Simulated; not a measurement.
# Bands by layer and vacuum level of monolayer T-PtS2, strain +4 %, part 2 of 2

Wanted: the bands by layer, the work function or ionisation potential, and valence spectra of monolayer T-PtS2, strain +4 %. Spin–orbit coupling is left out of the bands unless a step names it.

DFT, PBEsol, plane-wave PAW, scalar-relativistic; PAW set soft_1.

So far, gap on the k-mesh (eV): step 2 (relaxation) 1.72.

## 3. Bands by layer (continued)

A(k,E), middle over k along the path and E. Zero: valence-band maximum.

Ten even steps from '_' (0.00 eV⁻¹) to '@' (2.36 eV⁻¹), each cell a mean:
```
______................______....::..________________....____
____________________..........______................________
____________________________________________________________
____________________________________________________________
____________________________________________________________
____________________..--==--..______________....____________
______..______..::::--..__..::::..........::----====--..____
==============--::..__________..::____::--::________..--====
__________________________________::::______________________
____________________________________________________________
________......::--::..______..::--::..______________________
..::::::____::==------==++==------==--......__________..::..
++==--::--==::______....__....______::++::......::========++
____..::::______::..__________......____--++----::__________
----========--::__________________..::----==##@@@@##**++==--
......____________==####%%%%##++--......------..::::........
##****++======++++::__________::------==--::::::::--==****##
__________________________________....__..::::..::::::..____
..::----------::::::::::::::::::::::::::::::::::::::..::::..
++==--====++******==::........--++****++--....____....::--++
__....__________..--**********==..______::::..__....::::..__
______________________________________________....__________
```
Columns: k along the path (Å⁻¹) from 0 to 2.69; rows upwards: E (eV) from -6.97 to 6.43.

Peaks of A(k,E) at the labelled points: for each region the eleven nearest the zero at most, each over 6 % of that point's highest, and the highest may be left out; weight and spread sum the levels within three half widths or 0.3 eV, so near peaks share levels. Peaks of the spectral function, the first 40 of 75 rows:

| point | weight on | E (eV) | A (1/eV) | weight near the peak | rms spread of levels (eV) |
| --- | --- | --- | --- | --- | --- |
| K | total | -5.71 | 4.165 | 1 | 0 |
| K | total | -5.25 | 8.085 | 2 | 0 |
| K | total | -3.55 | 7.964 | 2 | 0 |
| K | total | -2.67 | 4.164 | 1 | 0 |
| K | total | -2.15 | 4.144 | 1 | 0 |
| K | total | -0.99 | 7.945 | 2 | 0 |
| K | total | 1.95 | 7.871 | 2 | 0 |
| K | top | -5.71 | 0.15 | 0.036 | 0 |
| K | top | -5.25 | 0.278 | 0.068 | 0 |
| K | top | -3.55 | 0.671 | 0.169 | 0 |
| K | top | -2.67 | 0.076 | 0.015 | 0 |
| K | top | -2.15 | 0.357 | 0.088 | 0 |
| K | top | -0.99 | 0.746 | 0.188 | 0 |
| K | top | 1.95 | 0.769 | 0.195 | 0 |
| K | middle | -5.71 | 1.438 | 0.341 | 0 |
| K | middle | -5.25 | 3.253 | 0.805 | 0 |
| K | middle | -3.55 | 4.964 | 1.251 | 0 |
| K | middle | -2.67 | 2.289 | 0.559 | 0 |
| K | middle | -2.15 | 0.471 | 0.095 | 0 |
| K | middle | -0.99 | 4.424 | 1.116 | 0 |
| K | middle | 1.95 | 3.173 | 0.806 | 0 |
| Γ | total | -5.95 | 7.993 | 2 | 0 |
| Γ | total | -5.01 | 4.048 | 1 | 0 |
| Γ | total | -3.03 | 7.881 | 2 | 0 |
| Γ | total | -0.67 | 13.23 | 4 | 0.036 |
| Γ | total | 2.99 | 7.965 | 2 | 0 |
| Γ | total | 5.19 | 4.23 | 1 | 0 |
| Γ | total | 5.53 | 4.26 | 1 | 0 |
| Γ | total | 6.13 | 4.51 | 2 | 0.116 |
| Γ | total | 6.35 | 4.462 | 2 | 0.116 |
| Γ | top | -5.95 | 0.09 | 0.021 | 0 |
| Γ | top | -5.01 | 0.525 | 0.132 | 0 |
| Γ | top | -0.69 | 1.476 | 0.424 | 0.032 |
| Γ | top | 2.99 | 0.566 | 0.142 | 0 |
| Γ | top | 5.19 | 1.195 | 0.289 | 0 |
| Γ | top | 5.53 | 0.788 | 0.179 | 0 |
| Γ | top | 6.13 | 1.264 | 0.369 | 0.087 |
| Γ | top | 6.33 | 0.399 | 0.369 | 0.087 |
| Γ | middle | -5.95 | 4.973 | 1.246 | 0 |
| Γ | middle | -5.01 | 1.735 | 0.425 | 0 |

The DOS has structure finer than the step of the table below, so its rows give means over 1 eV, whole bins alone (the curve runs from -15.9 to 7.65 eV). Peaks (eV: height): total -12.2: 4.42, -5.2: 5.12, -3.6: 7.31, -2.4: 4.70; S 3p -3.6: 3.08, -0.6: 2.92, -0.1: 2.59, 2.1: 2.65; Pt 5d -5.2: 2.87, -3.6: 3.73, -2.4: 3.99, 2.1: 1.34; S 3s -12.2: 3.80; Pt 6s -5.9: 0.321, 5.6: 0.535, 6.1: 0.506, 6.5: 0.704.

* holds the states left over by the projection beside any projected weight of its own. Table of DOS by E, zero at the valence-band maximum; means over each step; values in states/eV/cell:

| E (eV) | total | S 3p | Pt 5d | S 3s | Pt 6s | Pt 6p* |
| --- | --- | --- | --- | --- | --- | --- |
| -15 | 5.6e-5 | 0 | 0 | 3.1e-5 | 2.1e-5 | 0 |
| -14 | 0.481 | 0.0233 | 0.00774 | 0.297 | 0.151 | 6.6e-4 |
| -13 | 1.20 | 0.0541 | 0.0726 | 0.912 | 0.152 | 0.00347 |
| -12 | 2.32 | 0.0280 | 0.265 | 2.00 | 0.0113 | 0.00719 |
| -11 | 0.00690 | 6.8e-5 | 1.5e-4 | 0.00662 | 0 | 5.1e-5 |
| -10 | 0 | 0 | 0 | 0 | 0 | 0 |
| -9 | 0 | 0 | 0 | 0 | 0 | 0 |
| -8 | 0 | 0 | 0 | 0 | 0 | 0 |
| -7 | 0.0301 | 0.0160 | 0.00806 | 9.0e-4 | 0.00484 | 3.6e-4 |
| -6 | 2.32 | 1.07 | 0.980 | 0.0608 | 0.178 | 0.0262 |
| -5 | 3.21 | 1.47 | 1.49 | 0.131 | 0.0820 | 0.0380 |
| -4 | 3.01 | 1.28 | 1.51 | 0.109 | 0.0755 | 0.0392 |
| -3 | 2.02 | 0.491 | 1.46 | 0.0324 | 0.0175 | 0.0245 |
| -2 | 2.70 | 0.952 | 1.54 | 0.0789 | 0.0883 | 0.0449 |
| -1 | 3.19 | 2.08 | 0.985 | 0.0497 | 0.0182 | 0.0659 |
| 0 | 1.52 | 1.20 | 0.286 | 0.00820 | 0.00309 | 0.0196 |
| 1 | 0.113 | 0.0623 | 0.0390 | 0.00683 | 1.1e-5 | 0.00523 |
| 2 | 3.05 | 1.87 | 0.954 | 0.125 | 5.9e-4 | 0.105 |
| 3 | 0.835 | 0.560 | 0.250 | 0.00320 | 4.1e-5 | 0.0230 |
| 4 | 0 | 0 | 0 | 0 | 0 | 0 |
| 5 | 0.372 | 0.0691 | 0.00597 | 0.0169 | 0.108 | 0.172 |
| 6 | 2.21 | 0.307 | 0.0207 | 0.0605 | 0.454 | 1.37 |
| 7 | 2.60 | 0.137 | 0.0148 | 0.0389 | 0.257 | 2.15 |

This run's widths, added to any smearing of the DOS itself: Gaussian 0.45 eV, Lorentzian 0.1 eV plus 0.05 an eV of depth. Table of intensity by binding energy, zero at the valence-band maximum; values in % of the maximum within 13 eV:

| binding energy (eV) | 21.2 eV | 60 eV | 1486.7 eV | 5414.7 eV |
| --- | --- | --- | --- | --- |
| -1 | 1.72 | 1.35 | 1.31 | 1.24 |
| 0 | 40.1 | 21.5 | 18.4 | 14.7 |
| 1 | 73.3 | 52.7 | 49.2 | 45.1 |
| 2 | 60.8 | 59.5 | 59.5 | 59.6 |
| 3 | 49.2 | 54.4 | 54.7 | 55.8 |
| 4 | 65.2 | 62.5 | 62.4 | 62.0 |
| 5 | 70.4 | 64.5 | 64.2 | 63.2 |
| 6 | 48.3 | 42.9 | 42.8 | 42.7 |
| 7 | 5.49 | 4.96 | 5.10 | 5.09 |
| 8 | 1.73 | 1.87 | 2.10 | 2.09 |
| 9 | 0.922 | 1.36 | 1.77 | 1.75 |
| 10 | 0.587 | 1.63 | 2.49 | 2.43 |
| 11 | - | 4.20 | 7.22 | 7.00 |
| 12 | - | 23.3 | 40.7 | 39.4 |
| 13 | - | 13.7 | 25.2 | 25.0 |
| 14 | - | 4.94 | 9.71 | 10.2 |
| 15 | - | 1.36 | 2.50 | 2.57 |

Maxima picked by a test of local sharpness, so broad peaks and shoulders can be missing; peaks within 0.45 eV of a curve's cut are left out. Valence peaks, by row:

| photon energy (eV) | binding energy (eV) | height (% of the maximum within 13 eV) | main shell | its share (%) |
| --- | --- | --- | --- | --- |
| 21.2 | 5.324 | 78.16 | Pt 5d | 57.73 |
| 21.2 | 3.624 | 100 | Pt 5d | 62.05 |
| 21.2 | 2.374 | 78.78 | Pt 5d | 76.93 |
| 21.2 | 1.174 | 73.85 | S 3p | 59.55 |
| 21.2 | 0.6743 | 75.02 | S 3p | 68.18 |
| 60 | 12.22 | 25.81 | S 3s | 66.88 |
| 60 | 5.324 | 73.97 | Pt 5d | 85.7 |
| 60 | 3.574 | 100 | Pt 5d | 87.5 |
| 60 | 2.424 | 91.41 | Pt 5d | 93.91 |
| 60 | 1.274 | 55.82 | Pt 5d | 76.14 |
| 1487 | 12.22 | 45.11 | S 3s | 80.24 |
| 1487 | 5.324 | 73.11 | Pt 5d | 88.81 |
| 1487 | 3.574 | 100 | Pt 5d | 89.62 |
| 1487 | 2.424 | 92.87 | Pt 5d | 94.66 |
| 1487 | 1.274 | 53.06 | Pt 5d | 82.04 |
| 5415 | 12.22 | 43.77 | S 3s | 77.99 |
| 5415 | 5.374 | 72.54 | Pt 5d | 94.26 |
| 5415 | 3.574 | 100 | Pt 5d | 94.37 |
| 5415 | 2.424 | 95.98 | Pt 5d | 96.45 |
| 5415 | 1.324 | 49.8 | Pt 5d | 92.15 |

From the valence-band maximum. Table of planar mean, electrostatic potential by z:

| z (Å) | planar mean, electrostatic potential (eV) |
| --- | --- |
| 0 | 6.23 |
| 1 | 6.23 |
| 2 | 6.23 |
| 3 | 6.23 |
| 4 | 6.23 |
| 5 | 6.22 |
| 6 | 5.87 |
| 7 | -1.18 |
| 8 | -9.77 |
| 9 | -11.5 |
| 10 | -4.49 |
| 11 | 5.34 |
| 12 | 6.19 |
| 13 | 6.23 |
| 14 | 6.23 |
| 15 | 6.23 |
| 16 | 6.23 |
| 17 | 6.23 |

Shapes are the site's partial DOS without matrix elements, which overweights lines from ligand s bands. Intensity against emission energy less the core level's binding energy, zero at the valence-band maximum; read off at these points; values in % of the unpolarised maximum:

| emission energy less the core level's binding energy (eV) | S K-beta | S K-beta, E along x | S K-beta, E along y | S K-beta, E along z | S L2,3 | Pt L-beta5 |
| --- | --- | --- | --- | --- | --- | --- |
| -15.50 | 0.637 | 0.555 | 0.555 | 0.799 | 3.08 | 8.79 |
| -15.00 | 0.820 | 0.665 | 0.665 | 1.13 | 5.09 | 9.77 |
| -14.50 | 1.17 | 0.854 | 0.854 | 1.79 | 10.4 | 10.9 |
| -14.00 | 1.71 | 1.18 | 1.18 | 2.76 | 21.6 | 12.1 |
| -13.50 | 2.27 | 1.63 | 1.63 | 3.54 | 35.4 | 13.5 |
| -13.00 | 2.66 | 2.04 | 2.04 | 3.90 | 56.7 | 14.8 |
| -12.50 | 2.67 | 2.14 | 2.14 | 3.74 | 90.7 | 16.2 |
| -12.00 | 2.19 | 1.83 | 1.83 | 2.92 | 90.5 | 17.5 |
| -11.50 | 1.71 | 1.54 | 1.54 | 2.06 | 42.7 | 18.8 |
| -11.00 | 1.55 | 1.51 | 1.51 | 1.61 | 15.0 | 20.2 |
| -10.50 | 1.60 | 1.66 | 1.66 | 1.49 | 7.00 | 22.0 |
| -10.00 | 1.80 | 1.92 | 1.92 | 1.55 | 4.14 | 24.2 |
| -9.50 | 2.13 | 2.32 | 2.32 | 1.73 | 2.78 | 27.0 |
| -9.00 | 2.62 | 2.93 | 2.93 | 2.02 | 2.01 | 30.5 |
| -8.50 | 3.40 | 3.86 | 3.86 | 2.48 | 1.55 | 35.0 |
| -8.00 | 4.70 | 5.44 | 5.44 | 3.21 | 1.27 | 40.6 |
| -7.50 | 7.16 | 8.48 | 8.48 | 4.51 | 1.11 | 47.3 |
| -7.00 | 12.9 | 15.7 | 15.7 | 7.25 | 1.16 | 55.1 |
| -6.50 | 26.9 | 33.6 | 33.6 | 13.5 | 2.04 | 63.7 |
| -6.00 | 49.5 | 62.1 | 62.1 | 24.2 | 3.96 | 72.4 |
| -5.50 | 65.8 | 80.4 | 80.4 | 36.7 | 4.64 | 80.7 |
| -5.35 | 67.9 | 81.3 | 81.3 | 41.0 | 4.76 | 83.0 |
| -5.15 | 68.7 | 79.2 | 79.2 | 47.6 | 6.08 | 85.9 |
| -5.00 | 68.0 | 75.7 | 75.7 | 52.6 | 7.89 | 87.9 |
| -4.50 | 60.4 | 61.0 | 61.0 | 59.0 | 7.78 | 93.7 |
| -4.00 | 63.8 | 61.4 | 61.4 | 68.8 | 6.42 | 97.8 |
| -3.75 | 69.1 | 66.5 | 66.5 | 74.2 | 8.85 | 99.1 |
| -3.65 | 69.1 | 67.2 | 67.2 | 72.9 | 9.19 | 99.5 |
| -3.50 | 65.9 | 65.7 | 65.7 | 66.3 | 8.31 | 99.8 |
| -3.00 | 44.9 | 49.6 | 49.6 | 35.5 | 2.65 | 99.5 |
| -2.50 | 43.9 | 51.2 | 51.2 | 29.4 | 3.23 | 96.8 |
| -2.00 | 58.2 | 63.5 | 63.5 | 47.6 | 5.11 | 91.8 |
| -1.50 | 77.3 | 67.7 | 67.7 | 96.6 | 5.06 | 84.9 |
| -1.00 | 95.5 | 75.6 | 75.6 | 135 | 3.16 | 76.8 |
| -0.85 | 98.4 | 76.8 | 76.8 | 142 | 2.59 | 74.2 |
| -0.65 | 99.9 | 74.7 | 74.7 | 150 | 2.11 | 70.6 |
| -0.50 | 97.9 | 69.2 | 69.2 | 155 | 1.82 | 67.9 |
| 0.00 | 65.4 | 38.3 | 38.3 | 120 | 0.721 | 59.0 |
| 0.50 | 24.1 | 14.7 | 14.7 | 42.8 | 0.238 | 50.5 |
| 1.00 | 10.2 | 7.08 | 7.08 | 16.5 | 0.186 | 42.9 |

The broadened DOS, unweighted empty DOS by E, zero at the valence-band maximum; read off at these points:

| E (eV) | broadened DOS, unweighted empty DOS (states/eV/cell) |
| --- | --- |
| 0.500 | 5.1e-5 |
| 0.750 | 0.00205 |
| 1.000 | 0.0463 |
| 1.250 | 0.332 |
| 1.500 | 1.20 |
| 1.750 | 2.45 |
| 2.000 | 3.46 |
| 2.151 | 3.63 |
| 2.250 | 3.49 |
| 2.500 | 2.68 |
| 2.750 | 1.60 |
| 3.000 | 0.604 |
| 3.250 | 0.114 |
| 3.500 | 0.0115 |
| 3.750 | 3.5e-4 |
| 4.000 | 6.4e-6 |
| 4.250 | 1.0e-5 |
| 4.500 | 8.8e-4 |
| 4.750 | 0.0181 |
| 5.000 | 0.193 |
| 5.250 | 0.754 |
| 5.500 | 1.43 |
| 5.750 | 1.76 |
| 6.000 | 2.10 |
| 6.250 | 2.61 |
| 6.451 | 2.74 |
| 6.500 | 2.71 |
| 6.750 | 2.53 |
| 7.000 | 2.64 |

Recipe: projected DOS times atomic cross section and asymmetry factor (linear light, 10° from the polarisation), occupied states only, Fermi edge at 20 K, a Lorentzian width of 0.1 eV growing by 0.05 eV per eV of binding energy, and a resolution of 0.45 eV. Each atom is damped by exp[−depth/(λ cos θ)], θ = 45° from the normal, λ from the universal curve. Curves are cut 10 eV under the photon energy, above any shell that the free atom's threshold puts out of reach, or at the lower edge of the window: 11 eV at 21.2 eV, 16 eV at 60 eV, 16 eV at 1486.7 eV and 16 eV at 5414.7 eV. A star in tables and legends marks shells that hold the states left over by the projection (1.1 % of the filled ones), a stand-in for orbitals that the files don't project on. Matrix elements of the solid and inelastic losses aren't modelled, nor non-dipole terms, which matter above 3 keV.

Share of each shell in the spectrum's area (%), by photon energy:

| shell | 21.2 eV | 60 eV | 1486.7 eV | 5414.7 eV |
| --- | --- | --- | --- | --- |
| S 3s | 0.0 | 9.2 | 17.9 | 17.2 |
| S 3p | 46.6 | 13.8 | 7.8 | 1.7 |
| Pt 6s | 0.1 | 0.1 | 1.0 | 2.4 |
| Pt 5d | 53.1 | 76.9 | 73.2 | 78.4 |

Cross sections used, in Mb an electron:

| shell | 21.2 eV | 60 eV | 1486.7 eV | 5414.7 eV |
| --- | --- | --- | --- | --- |
| S 3s | - | 0.19 | 9.8e-4 | 4.3e-5 |
| S 3p | 1.1 | 0.18 | 2.5e-4 | 3.5e-6 |
| Pt 6s | 0.067 | 0.011 | 2.6e-4 | 2.9e-5 |
| Pt 5d | 3.6 | 1.1 | 0.0022 | 1.1e-4 |

Regions along c: top from 10.3 to 13.8 Å, middle from 8.0 to 9.2 Å.

States with weight above 0.08 nearest the zero at K of the zone, within the window kept, -6.5 to 6.7 eV (levels that the program groups as degenerate share a row):

| E (eV) | weight, total | weight, top | weight, middle |
| --- | --- | --- | --- |
| -5.72 | 1.00 | 0.04 | 0.34 |
| -5.26 | 2.00 | 0.07 | 0.81 |
| -3.55 | 2.00 | 0.17 | 1.25 |
| -2.68 | 1.00 | 0.01 | 0.56 |
| -2.15 | 1.00 | 0.09 | 0.10 |
| -0.99 | 2.00 | 0.19 | 1.12 |
| 1.96 | 2.00 | 0.20 | 0.81 |

States with weight above 0.08 nearest the zero at Γ of the zone, within the window kept, -6.5 to 6.7 eV (levels that the program groups as degenerate share a row):

| E (eV) | weight, total | weight, top | weight, middle |
| --- | --- | --- | --- |
| -5.95 | 2.00 | 0.02 | 1.25 |
| -5.01 | 1.00 | 0.13 | 0.42 |
| -3.02 | 2.00 | 0.01 | 1.37 |
| -0.72 | 1.00 | 0.12 | 0.28 |
| -0.71 | 1.00 | 0.19 | 0.35 |
| -0.64 | 2.00 | 0.12 | 0.28 |
| 2.99 | 2.00 | 0.14 | 0.74 |
| 5.18 | 1.00 | 0.29 | 0.13 |
| 5.53 | 1.00 | 0.18 | 0.20 |
| 6.12 | 1.00 | 0.31 | 0.03 |

States with weight above 0.08 nearest the zero at M of the zone, within the window kept, -6.5 to 6.7 eV (levels that the program groups as degenerate share a row):

| E (eV) | weight, total | weight, top | weight, middle |
| --- | --- | --- | --- |
| -5.13 | 1.00 | 0.02 | 0.51 |
| -3.96 | 1.00 | 0.08 | 0.48 |
| -3.83 | 1.00 | 0.11 | 0.22 |
| -2.59 | 1.00 | 0.04 | 0.26 |
| -2.54 | 1.00 | 0.00 | 0.85 |
| -2.48 | 1.00 | 0.01 | 0.71 |
| -1.75 | 1.00 | 0.09 | 0.47 |
| -1.26 | 1.00 | 0.18 | 0.23 |
| 2.34 | 1.00 | 0.09 | 0.54 |
| 2.82 | 1.00 | 0.08 | 0.31 |

The largest force component on a free atom is 0.036 eV/Å, a little over the usual target of 0.03 eV/Å.

## 4. Results

```yaml
ionisation_potential: 6.23 eV
electron_affinity_kohn_sham: 4.79 eV
```

What this shows: The valence top of monolayer T-PtS2, strain +4 % lies 6.23 eV below the vacuum and the lowest empty level 4.79 eV. The gap on the path is indirect, from a point between K and Γ to a point between Γ and M. At 21.2 eV the valence spectrum has its highest listed peaks within 10.6 eV at 0.7 eV (S 3p), 1.2 eV (S 3p), 2.4 eV (Pt 5d), 3.6 eV (Pt 5d) and 5.3 eV (Pt 5d). At 1486.7 eV the valence spectrum has its highest listed peaks within 13 eV at 1.3 eV (Pt 5d), 2.4 eV (Pt 5d), 3.6 eV (Pt 5d), 5.3 eV (Pt 5d) and 12.2 eV (S 3s). The shell named is the one with most of the intensity, cross sections included, not always the one with most states there. The strain counts from the parent's lattice, not from this functional's own. Spin–orbit coupling is left out, which matters for the heavy atoms here. The affinity uses the Kohn–Sham gap, which is too small, so the true affinity is lower and the true ionisation potential usually higher.

Measured cost of the runs behind these results (PtS2, 3 atoms, cutoff 420 eV), all on 4 threads of Arm Neoverse V1, shared host:

| run | level | k-mesh | wall time |
| --- | --- | --- | --- |
| relaxation of atoms | PBEsol+D3(BJ) | 6×6×1 | 1.9 s |
| SCF, states at listed k-points and DOS | PBEsol | 12×12×1 | 4.6 s |

[Logs are printed without paths, hosts, clocks, repeated set-up lines and the standing remarks that a program may print on its own settings, such as how far it seeks lower states.]

[Hosts, paths, dates, database ids (printed as entryN), source tags and the programs' standing remarks are cut or masked in the printed files.]

[Maps of the electrostatic potential energy from the program leave out the sawtooth potential of an applied field or a dipole correction, so their vacuum need not be flat; work functions include it.]
